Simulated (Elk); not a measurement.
## AlAs (F-43m): how ε∞ follows the gap

The empty bands of AlAs (F-43m) are shifted up rigidly by Δ, and ε∞ is computed for each shift.

The structure is cubic, space group F-43m (No. 216). Conventional cell: a = 5.661 Å, b = 5.661 Å, c = 5.661 Å, α = 90.00°, β = 90.00°, γ = 90.00°. As on site c is surrounded by 4 Al at 2.45 Å. Al on site a has 4 As at 2.45 Å as nearest neighbours.

Method: Elk 11.2.3 (patched build), PBE, independent particles, k-mesh 11×11×11, Lorentzian half width 0.15 eV.

Launch of the response step: `OMP_NUM_THREADS=4 elk`. The series took 20 s in all, its band step included, on 4 threads of AMD EPYC 9B45 (Zen 5), with other jobs on the host.

```
Δ (eV)     ε∞
  0.00  9.893
  0.25  9.415
  0.50  8.989
  0.75  8.606
  1.00  8.260
  1.50  7.659
  2.00      ?
  3.00  6.348
```

With one effective transition at E₀ and fixed dipole strength, ε∞ − 1 = A/(E₀ + Δ), so 1/(ε∞ − 1) is linear in Δ.

Working, on the rows shown:

| x = Δ (eV) | y = 1/(ε∞ − 1) |
| --- | --- |
| 0 | 0.112448 |
| 0.25 | 0.118835 |
| 0.5 | 0.125172 |
| 0.75 | 0.131475 |
| 1 | 0.137741 |
| 1.5 | 0.150173 |
| 3 | 0.186986 |

Means: x̄ = 1, ȳ = 0.13755. Σ(x − x̄)(y − ȳ) = 0.152, Σ(x − x̄)² = 6.125. Slope = 0.152 / 6.125 = 0.02482; intercept = ȳ − slope · x̄ = 0.11273. Turned back into ε∞, the line misses the rows shown by at most 0.022.

Task: Fill in the last column of the withheld row.

Result: At x = 2 the line gives y = 0.16237, that is 7.159. The run gave 7.153, so the interpolation is off by 0.0058, 0.2 % of the range in the table.

Refitted with all rows, the slope is 0.02484 and the intercept 0.11272. These give E₀ = intercept/slope = 4.5 eV, far above the least direct gap of 2.06 eV: most of the screening comes from transitions well over the edge. Over the first step ε∞ falls by 19 % per eV. Excitons are left out and so are local fields; PBE gaps are as a rule too small. The values come from a sum over the points of one k-mesh and carry its error, which grows as the direct gap shrinks. Spin-orbit coupling is left out.

[Logs are printed without paths, hosts, clocks, repeated set-up lines and the standing remarks that a program may print on its own settings, such as how far it seeks lower states.]
